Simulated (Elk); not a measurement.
# LiF (Griceite): optical spectra by all-electron TDDFT kernels and BSE

Wanted: ε₂ and ε(0) of LiF (Griceite) at five levels, with cost.

Calculated with Elk 11.2.3 (patched build); PBE with a scissors shift, linear response and BSE, all-electron APW+lo.

**1. Set-up**

The structure is cubic, space group Fm-3m (No. 225). Conventional cell: a = 4.028 Å, b = 4.028 Å, c = 4.028 Å, α = 90.00°, β = 90.00°, γ = 90.00°. Li has 6 F at 2.01 Å nearest. Nearest to F lie 6 Li at 2.01 Å. Farther neighbours and most contacts between anions are not listed.

The cell and positions come from the Crystallography Open Database and are kept as given unless a step says otherwise.

**2. Ground state**

File elk.in:

```
tasks
  0

xctype
  20

rgkmax
  7.0

gmaxvr
  14.0

lmaxo
  7

lorbcnd
  .true.

tshift
  .false.

ngridk
  8 8 8

swidth
  0.0005

maxscl
  80

sppath
  './'

avec
  -0.0000000000 3.8059084150 3.8059084150
  3.8059084150 -0.0000000000 3.8059084150
  3.8059084150 3.8059084150 -0.0000000000

atoms
  2
  'Li.in'
  1
  0.0000000000 0.0000000000 0.0000000000
  'F.in'
  1
  0.5000000000 0.5000000000 0.5000000000
```

Launch:

```sh
$ OMP_NUM_THREADS=8 elk > log
```

Numbers of over 12 decimals in the logs are rounded to 6 here.

Log:

```text
┌─────────────────────────┐
│ Elk code version 11.2.3 │
└─────────────────────────┘

All units are atomic (Hartree, Bohr, etc.)

┌─────────────────────────────────────────────────┐
│ Ground-state run starting from atomic densities │
└─────────────────────────────────────────────────┘

Lattice vectors :
  -0.000000000       3.805908415       3.805908415
   3.805908415      -0.000000000       3.805908415
   3.805908415       3.805908415      -0.000000000

Reciprocal lattice vectors :
 -0.8254514589      0.8254514589      0.8254514589
  0.8254514589     -0.8254514589      0.8254514589
  0.8254514589      0.8254514589     -0.8254514589

Unit cell volume      :    110.2567014
Brillouin zone volume :    2.249751809

Muffin-tin inner radius fraction :   0.1000000000E-01

Nuclei treated as point charges

Species : 1 (Li)
 parameters loaded from : Li.in
 name : lithium
 nuclear charge    :   -3.000000000
 electronic charge :    3.000000000
 atomic mass :    12652.66898
 muffin-tin radius :    1.779114512
 number of radial points in muffin-tin :    593
 inner part over the whole radius :   0.9843898170E-02
 number on inner part of muffin-tin    :    401
 approximate nuclear radius :   0.4000070961E-04
 number of mesh points to nuclear radius :    148
 atomic positions (lattice), magnetic fields (Cartesian) :
  1 :   0.00000000  0.00000000  0.00000000    0.00000000  0.00000000  0.00000000

Species : 2 (F)
 parameters loaded from : F.in
 name : fluorine
 nuclear charge    :   -9.000000000
 electronic charge :    9.000000000
 atomic mass :    34631.97045
 muffin-tin radius :    1.976793903
 number of radial points in muffin-tin :    593
 inner part over the whole radius :   0.9985013495E-02
 number on inner part of muffin-tin    :    410
 approximate nuclear radius :   0.5278478738E-04
 number of mesh points to nuclear radius :    175
 atomic positions (lattice), magnetic fields (Cartesian) :
  1 :   0.50000000  0.50000000  0.50000000    0.00000000  0.00000000  0.00000000

Total number of atoms per unit cell :    2
Total muffin-tin volume :    55.94583769
 ratio of muffin-tin to unit cell volume :   0.5074143972

Spin treatment :
 spin-unpolarised

Number of Bravais lattice symmetries :   48
Number of crystal symmetries         :   48
Crystal has inversion symmetry
Real symmetric eigensolver will be used

k-point grid :      8     8     8
k-point offset :    0.000000000       0.000000000       0.000000000
k-point set is reduced with full crystal symmetry group
Total number of k-points :       29

Muffin-tin radius times maximum |G+k| :    7.000000000
 using average radius
Maximum |G+k| for APW functions       :    3.727460431
Maximum (1/2)|G+k|²                   :    6.946980633
Maximum |G| for potential and density :    14.00000000
Constant for pseudocharge density :    7
 order of it for each species :   14  14
[...]
Kohn-Sham potential initialised from atomic data

┌──────────────────────────────┐
│ Self-consistent loop started │
└──────────────────────────────┘

┌─────────────────┐
│ Loop number : 1 │
└─────────────────┘

Energies :
 Fermi                       :    -0.203669
 sum of occupied eigenvalues :     -54.965879056926
 electron kinetic            :      108.77004528498
 core electron kinetic       :      74.496037236506
 Coulomb                     :     -203.84160519863
 Coulomb potential           :     -144.84289707413
 nuclear-nuclear             :     -30.970474783593
 electron-nuclear            :     -202.12013228875
 Hartree                     :      29.249001873719
 Madelung                    :     -131.42015666156
 xc potential                :     -18.893027267784
 exchange                    :     -12.154037855641
 correlation                 :    -0.391115
 electron entropic           :    -0.10810782542795E-11
 total energy                :     -107.61671261951

Density of states at Fermi energy :   0.2000017764E-06
 (states/Hartree/unit cell)

Estimated indirect band gap :   0.3696764527
 from k-point 1 to k-point 1
Estimated direct band gap   :   0.3696764527
 at k-point 1

Charges :
 core                        :    2.000000000
 valence                     :    10.00000000
 interstitial                :   0.6815525950
 muffin-tins (core leakage)
  species : 1 (Li)
   atom 1                    :    2.141384214     (   0.000000000    )
  species : 2 (F)
   atom 1                    :    9.177063191     ( -0.2944883706E-06)
 total in muffin-tins        :    11.31844741
 total calculated charge     :    11.99984023
 total charge                :    12.00000000
 error                       :   0.1597675049E-03

[... loops left out ...]

┌──────────────────┐
│ Loop number : 16 │
└──────────────────┘

Energies :
 Fermi                       :    -0.58926887937381E-01
 sum of occupied eigenvalues :     -53.355632043418
 electron kinetic            :      107.41335133536
 core electron kinetic       :      74.470018322738
 Coulomb                     :     -202.60137870028
 Coulomb potential           :     -144.86857693732
 nuclear-nuclear             :     -30.970474783593
 electron-nuclear            :     -199.59438487862
 Hartree                     :      27.963480961926
 Madelung                    :     -130.16709023162
 xc potential                :     -15.900406441459
 exchange                    :     -11.970656915086
 correlation                 :    -0.390283
 electron entropic           :    -0.10782032361353E-11
 total energy                :     -107.54896687763

Density of states at Fermi energy :   0.2000014729E-06
 (states/Hartree/unit cell)

Estimated indirect band gap :   0.3333888190
 from k-point 1 to k-point 1
Estimated direct band gap   :   0.3333888190
 at k-point 1

Charges :
 core                        :    2.000000000
 valence                     :    10.00000000
 interstitial                :   0.7758778373
 muffin-tins (core leakage)
  species : 1 (Li)
   atom 1                    :    2.175619963     (   0.000000000    )
  species : 2 (F)
   atom 1                    :    9.048502200     ( -0.2944866533E-06)
 total in muffin-tins        :    11.22412216
 total calculated charge     :    11.99983099
 total charge                :    12.00000000
 error                       :   0.1690142283E-03

┌──────────────────────────────┐
│ Self-consistent loop stopped │
└──────────────────────────────┘

Wrote STATE.OUT
```

Wall time 2.3 s (8 threads of AMD EPYC 9R45, shared host); peak memory 0.09 GiB.

Gap 9.07 eV, least direct gap 9.07 eV on this mesh.

**3. TB09 potential**

The TB09 potential is fitted to give wider gaps than a GGA at the cost of a density functional; the difference of the two least direct gaps sets the scissors shift.

Changes to elk.in since step 2:

```diff
@@ -4,3 +4,3 @@
 xctype
-  20
+  100 208 12
 
@@ -28,3 +28,12 @@
 maxscl
-  80
+  35
+
+mixtype
+  3
+
+epspot
+  1.e-5
+
+epsengy
+  1.0
```

Launch:

```sh
$ OMP_NUM_THREADS=8 elk > log
```

Log:

```text
┌─────────────────────────┐
│ Elk code version 11.2.3 │
└─────────────────────────┘

All units are atomic (Hartree, Bohr, etc.)

┌─────────────────────────────────────────────────┐
│ Ground-state run starting from atomic densities │
└─────────────────────────────────────────────────┘

Lattice vectors :
  -0.000000000       3.805908415       3.805908415
   3.805908415      -0.000000000       3.805908415
   3.805908415       3.805908415      -0.000000000

Reciprocal lattice vectors :
 -0.8254514589      0.8254514589      0.8254514589
[...]
valence                     :    10.00000000
 interstitial                :   0.5975797390
 muffin-tins (core leakage)
  species : 1 (Li)
   atom 1                    :    2.113565862     (   0.000000000    )
  species : 2 (F)
   atom 1                    :    9.288854398     ( -0.2944954285E-06)
 total in muffin-tins        :    11.40242026
 total calculated charge     :    11.99981476
 total charge                :    12.00000000
 error                       :   0.1852364863E-03

Tran-Blaha '09 constant c :    1.558696388

┌──────────────────────────────┐
│ Self-consistent loop stopped │
└──────────────────────────────┘

Wrote STATE.OUT
[key lines of the parts left out:]
total energy                :     -94.768036519247
```

Run time: 7 s. Hardware: 8 threads; peak memory 0.11 GiB.

Gap 12.69 eV, least direct gap 12.69 eV on this mesh. The potential's own target was not met, but the gap had settled. The shift taken is 3.617 eV.

**4. Shifted mesh for spectra**

Spectra converge faster on a mesh shifted off the symmetry points, so the states are solved again there.

Changes to elk.in since step 3:

```diff
@@ -4,3 +4,3 @@
 xctype
-  100 208 12
+  20
 
@@ -22,3 +22,3 @@
 ngridk
-  8 8 8
+  4 4 4
 
@@ -28,12 +28,9 @@
 maxscl
-  35
+  80
 
-mixtype
-  3
+vkloff
+  0.05 0.15 0.25
 
-epspot
-  1.e-5
-
-epsengy
-  1.0
+nempty
+  10
```

Launch:

```sh
$ OMP_NUM_THREADS=8 elk > log
```

Log:

```text
┌─────────────────────────┐
│ Elk code version 11.2.3 │
└─────────────────────────┘

All units are atomic (Hartree, Bohr, etc.)

┌─────────────────────────────────────────────────┐
│ Ground-state run starting from atomic densities │
└─────────────────────────────────────────────────┘

Lattice vectors :
  -0.000000000       3.805908415       3.805908415
   3.805908415      -0.000000000       3.805908415
   3.805908415       3.805908415      -0.000000000

Reciprocal lattice vectors :
 -0.8254514589      0.8254514589      0.8254514589
[...]
Charges :
 core                        :    2.000000000
 valence                     :    10.00000000
 interstitial                :   0.7758000214
 muffin-tins (core leakage)
  species : 1 (Li)
   atom 1                    :    2.175573345     (   0.000000000    )
  species : 2 (F)
   atom 1                    :    9.048626633     ( -0.2944866533E-06)
 total in muffin-tins        :    11.22419998
 total calculated charge     :    11.99980293
 total charge                :    12.00000000
 error                       :   0.1970724535E-03

┌──────────────────────────────┐
│ Self-consistent loop stopped │
└──────────────────────────────┘

Wrote STATE.OUT
[key lines of the parts left out:]
total energy                :     -107.54891513313
```

Elapsed: 3.5 s, on 8 threads; peak memory 0.09 GiB; 17 s of CPU time.

Gap 9.17 eV, least direct gap 9.17 eV on this mesh.

**5. Independent particles**

The simplest spectrum: a sum over transitions, no local fields.

Changes to elk.in since step 4:

```diff
@@ -1,3 +1,4 @@
 tasks
-  0
+  120
+  121
 
@@ -24,8 +25,2 @@
 
-swidth
-  0.0005
-
-maxscl
-  80
-
 vkloff
@@ -35,2 +30,20 @@
   10
+
+swidth
+  0.00551
+
+scissor
+  0.13294
+
+gmaxrf
+  2.5
+
+wplot
+  433 100 0
+  0.0 0.7971
+
+optcomp
+  1 1
+  2 2
+  3 3
```

Launch:

```sh
$ OMP_NUM_THREADS=8 elk > log
```

Log:

```text
┌─────────────────────────────────┐
│ Elk code version 11.2.3 started │
└─────────────────────────────────┘

Info(readinput): the functional depends on the density's gradient
 muffin-tin radial points multiplied by    2.00000
 (not where nrmtscf is given)

┌────────────────────┐
│ Current task : 120 │
└────────────────────┘
Info(checkmt): changed muffin-tin radius of species 1 (Li) from   1.8000 to   1.7791
Info(checkmt): changed muffin-tin radius of species 2 (F) from   2.0000 to   1.9768

Info(genpmat): 1 of 64 k-points
Info(genpmat): 2 of 64 k-points
[... further progress lines ...]

Info(writepmat):
 momentum matrix elements written to file PMAT.OUT

┌────────────────────┐
│ Current task : 121 │
└────────────────────┘
Info(dielectric): 2 of 64 k-points
Info(dielectric): 1 of 64 k-points
[... further progress lines ...]

Info(dielectric):
 dielectric tensor written to EPSILON_ij.OUT
 optical conductivity written to SIGMA_ij.OUT
 for components
  i = 1, j = 1
  i = 2, j = 2
  i = 3, j = 3

┌──────────────────┐
│ Elk code stopped │
└──────────────────┘
```

Elapsed: 0.52 s, on 8 threads; peak memory 0.06 GiB; 1.6 s of CPU time.

ε(0) = 1.85, tallest peak 2.85 at 14.73 eV.

**6. RPA with local fields**

Local fields come in through the Hartree kernel.

Changes to elk.in since step 5:

```diff
@@ -1,4 +1,3 @@
 tasks
-  120
-  121
+  320
 
@@ -38,3 +37,3 @@
 gmaxrf
-  2.5
+  1.5
 
@@ -48,2 +47,5 @@
   3 3
+
+fxctype
+  1
```

Launch:

```sh
$ OMP_NUM_THREADS=8 elk > log
```

Log:

```text
┌─────────────────────────────────┐
│ Elk code version 11.2.3 started │
└─────────────────────────────────┘

Info(readinput): the functional depends on the density's gradient
 muffin-tin radial points multiplied by    2.00000
 (not where nrmtscf is given)

┌────────────────────┐
│ Current task : 320 │
└────────────────────┘
Info(checkmt): changed muffin-tin radius of species 1 (Li) from   1.8000 to   1.7791
Info(checkmt): changed muffin-tin radius of species 2 (F) from   2.0000 to   1.9768
Info(tddftlr): 1 of 64 k-points
Info(tddftlr): 2 of 64 k-points
[... further progress lines ...]

Info(tddftlr):
 Dielectric tensor written to EPSILON_TDDFT_ij.OUT
 Inverse written to EPSINV_TDDFT_ij.OUT
 Macroscopic part written to EPSM_TDDFT_ij.OUT
 for components
  i = 1, j = 1
  i = 2, j = 2
  i = 3, j = 3

 Faraday angle parameters Δδ and Δβ written to FARADAY.OUT
 MOKE Kerr angle written to KERR_TDDFT.OUT
 Magnetic linear dichroism (MLD) spectrum written to MLD.OUT

 Note that the q-vector is zero and therefore the head of the
 tensor is a 3 × 3 matrix and the wings are 3 × ngrf matrices

┌──────────────────┐
│ Elk code stopped │
└──────────────────┘
```

The job ended after 0.57 s (8 threads; peak memory 0.06 GiB).

ε(0) = 1.81, tallest peak 2.80 at 14.73 eV.

**7. Bootstrap kernel**

The bootstrap kernel is long-ranged and tied to the screening, and can bind an exciton.

Changes to elk.in since step 6:

```diff
@@ -49,3 +49,3 @@
 fxctype
-  1
+  210
```

Launch:

```sh
$ OMP_NUM_THREADS=8 elk > log
```

Log:

```text
┌─────────────────────────────────┐
│ Elk code version 11.2.3 started │
└─────────────────────────────────┘

Info(readinput): the functional depends on the density's gradient
 muffin-tin radial points multiplied by    2.00000
 (not where nrmtscf is given)

┌────────────────────┐
│ Current task : 320 │
└────────────────────┘
Info(checkmt): changed muffin-tin radius of species 1 (Li) from   1.8000 to   1.7791
Info(checkmt): changed muffin-tin radius of species 2 (F) from   2.0000 to   1.9768
Info(tddftlr): 1 of 64 k-points
Info(tddftlr): 2 of 64 k-points
[...]
Info(tddftlr): done 20 bootstrap iterations
 head of matrix v⁻¹⸍² f_xc v⁻¹⸍² :   0.3947719883
  multiplied by -4π gives α :   -4.960851113

Info(tddftlr):
 Dielectric tensor written to EPSILON_TDDFT_ij.OUT
 Inverse written to EPSINV_TDDFT_ij.OUT
 Macroscopic part written to EPSM_TDDFT_ij.OUT
 for components
  i = 1, j = 1
  i = 2, j = 2
  i = 3, j = 3

 Faraday angle parameters Δδ and Δβ written to FARADAY.OUT
 MOKE Kerr angle written to KERR_TDDFT.OUT
 Magnetic linear dichroism (MLD) spectrum written to MLD.OUT

 Note that the q-vector is zero and therefore the head of the
 tensor is a 3 × 3 matrix and the wings are 3 × ngrf matrices

┌──────────────────┐
│ Elk code stopped │
└──────────────────┘
```

The job ended after 0.66 s (8 threads; peak memory 0.06 GiB; 2.7 s of CPU time).

ε(0) = 2.33, tallest peak 14.0 at 12.52 eV.

**8. Adiabatic LDA kernel**

A local kernel lacks the 1/q² term that binds excitons in a solid.

Changes to elk.in since step 7:

```diff
@@ -49,3 +49,3 @@
 fxctype
-  210
+  3
```

Launch:

```sh
$ OMP_NUM_THREADS=8 elk > log
```

Log:

```text
┌─────────────────────────────────┐
│ Elk code version 11.2.3 started │
└─────────────────────────────────┘

Info(readinput): the functional depends on the density's gradient
 muffin-tin radial points multiplied by    2.00000
 (not where nrmtscf is given)

┌────────────────────┐
│ Current task : 320 │
└────────────────────┘
Info(checkmt): changed muffin-tin radius of species 1 (Li) from   1.8000 to   1.7791
Info(checkmt): changed muffin-tin radius of species 2 (F) from   2.0000 to   1.9768
Info(tddftlr): 1 of 64 k-points
Info(tddftlr): 2 of 64 k-points
[... further progress lines ...]

Info(tddftlr):
 Dielectric tensor written to EPSILON_TDDFT_ij.OUT
 Inverse written to EPSINV_TDDFT_ij.OUT
 Macroscopic part written to EPSM_TDDFT_ij.OUT
 for components
  i = 1, j = 1
  i = 2, j = 2
  i = 3, j = 3

 Faraday angle parameters Δδ and Δβ written to FARADAY.OUT
 MOKE Kerr angle written to KERR_TDDFT.OUT
 Magnetic linear dichroism (MLD) spectrum written to MLD.OUT

 Note that the q-vector is zero and therefore the head of the
 tensor is a 3 × 3 matrix and the wings are 3 × ngrf matrices

┌──────────────────┐
│ Elk code stopped │
└──────────────────┘
```

Run time: 0.67 s. Hardware: 8 threads; peak memory 0.06 GiB.

ε(0) = 1.83, tallest peak 2.83 at 14.73 eV.

**9. Inverse dielectric matrix**

The static inverse dielectric matrix screens the electron-hole attraction in the next steps.

Changes to elk.in since step 8:

```diff
@@ -1,3 +1,3 @@
 tasks
-  320
+  180
 
@@ -37,3 +37,3 @@
 gmaxrf
-  1.5
+  2.5
 
@@ -47,5 +47,2 @@
   3 3
-
-fxctype
-  3
```

Launch:

```sh
$ OMP_NUM_THREADS=8 elk > log
```

Log:

```text
┌─────────────────────────────────┐
│ Elk code version 11.2.3 started │
└─────────────────────────────────┘

Info(readinput): the functional depends on the density's gradient
 muffin-tin radial points multiplied by    2.00000
 (not where nrmtscf is given)

┌────────────────────┐
│ Current task : 180 │
└────────────────────┘
Info(checkmt): changed muffin-tin radius of species 1 (Li) from   1.8000 to   1.7791
Info(checkmt): changed muffin-tin radius of species 2 (F) from   2.0000 to   1.9768

Info(epsinv): 1 of 8 q-points
Info(epsinv): 2 of 8 q-points
[... further progress lines ...]

Info(writeepsinv):
 inverse RPA dielectric function, ϵ⁻¹(G,G',q,w), written to EPSINV.OUT

┌──────────────────┐
│ Elk code stopped │
└──────────────────┘
```

Run time: 3.6 s. Hardware: 8 threads; peak memory 0.07 GiB; 18 s of CPU time.

**10. BSE**

Light makes an electron and a hole together. The Bethe-Salpeter equation adds their screened attraction and their exchange, in a window of bands around the gap.

Changes to elk.in since step 9:

```diff
@@ -1,3 +1,5 @@
 tasks
-  180
+  185
+  186
+  187
 
@@ -48,2 +50,8 @@
 
+nvbse
+  3
+
+ncbse
+  3
+
 sppath
```

Launch:

```sh
$ OMP_NUM_THREADS=8 elk > log
```

Log:

```text
┌─────────────────────────────────┐
│ Elk code version 11.2.3 started │
└─────────────────────────────────┘

Info(readinput): the functional depends on the density's gradient
 muffin-tin radial points multiplied by    2.00000
 (not where nrmtscf is given)

┌────────────────────┐
│ Current task : 185 │
└────────────────────┘
Info(checkmt): changed muffin-tin radius of species 1 (Li) from   1.8000 to   1.7791
Info(checkmt): changed muffin-tin radius of species 2 (F) from   2.0000 to   1.9768

Info(writehmlbse): setting up BSE Hamiltonian matrix
Info(hmlxbse): 1 of 64 k-points
Info(hmlxbse): 2 of 64 k-points
[... further progress lines ...]

Info(writehmlbse): BSE Hamiltonian matrix written to HMLBSE.OUT

┌────────────────────┐
│ Current task : 186 │
└────────────────────┘
Info(writeevbse): diagonalising the BSE Hamiltonian matrix

Info(writeevbse):
 BSE eigenvectors and eigenvalues written to EVBSE.OUT
 BSE eigenvalues written to EIGVAL_BSE.OUT

┌────────────────────┐
│ Current task : 187 │
└────────────────────┘

Info(dielectric_bse):
 dielectric tensor written to EPSILON_BSE_ij.OUT
 for components
  i = 1, j = 1
  i = 2, j = 2
  i = 3, j = 3

┌──────────────────┐
│ Elk code stopped │
└──────────────────┘
```

The job ended after 9 s (8 threads; peak memory 0.09 GiB; 40 s of CPU time).

ε(0) = 1.82, tallest peak 10.7 at 10.22 eV; lowest state 10.182 eV.

The ε₂, BSE has structure finer than the step of the table below, so its rows give means over 1 eV, whole bins alone (the curve runs from 0 to 21.6 eV). Peaks (eV: height): 10.2: 10.7, 11.4: 3.69, 19.7: 4.50.

Broadening 0.15 eV; scissors 3.62 eV from TB09; shifted mesh; transition window only; mean of xx, yy and zz. Limits: finite bands, cutoff and mesh; coarse k mesh; exciton not shown settled in the k mesh. Table of ε₂, BSE by photon energy; means over each step:

photon energy (eV), ε₂, BSE and a bar:
```
        1        0.0 
        2        0.0 
        3        0.0 
        4        0.0 
        5        0.0 
        6        0.0 
        7        0.0 
        8        0.1 
        9        0.2 ##
       10        4.1 ##############################
       11        1.6 ############
       12        1.2 ########
       13        0.9 #######
       14        1.1 ########
       15        0.8 ######
       16        0.6 ####
       17        0.8 ######
       18        1.1 ########
       19        0.9 ######
       20        2.1 ###############
       21        1.1 ########
```

(Continued in part 2 of 2.)

[Paths, hosts, dates, memory and timing lines, banners, echoed tables and standing remarks are left out of the program output.]

[Logs are printed without paths, hosts, clocks, repeated set-up lines and the standing remarks that a program may print on its own settings, such as how far it seeks lower states.]

[Runs of the session that timed out or met a known fault of the program may be left out.]

[Hosts, paths, dates, database ids (printed as entryN), source tags and the programs' standing remarks are cut or masked in the printed files.]
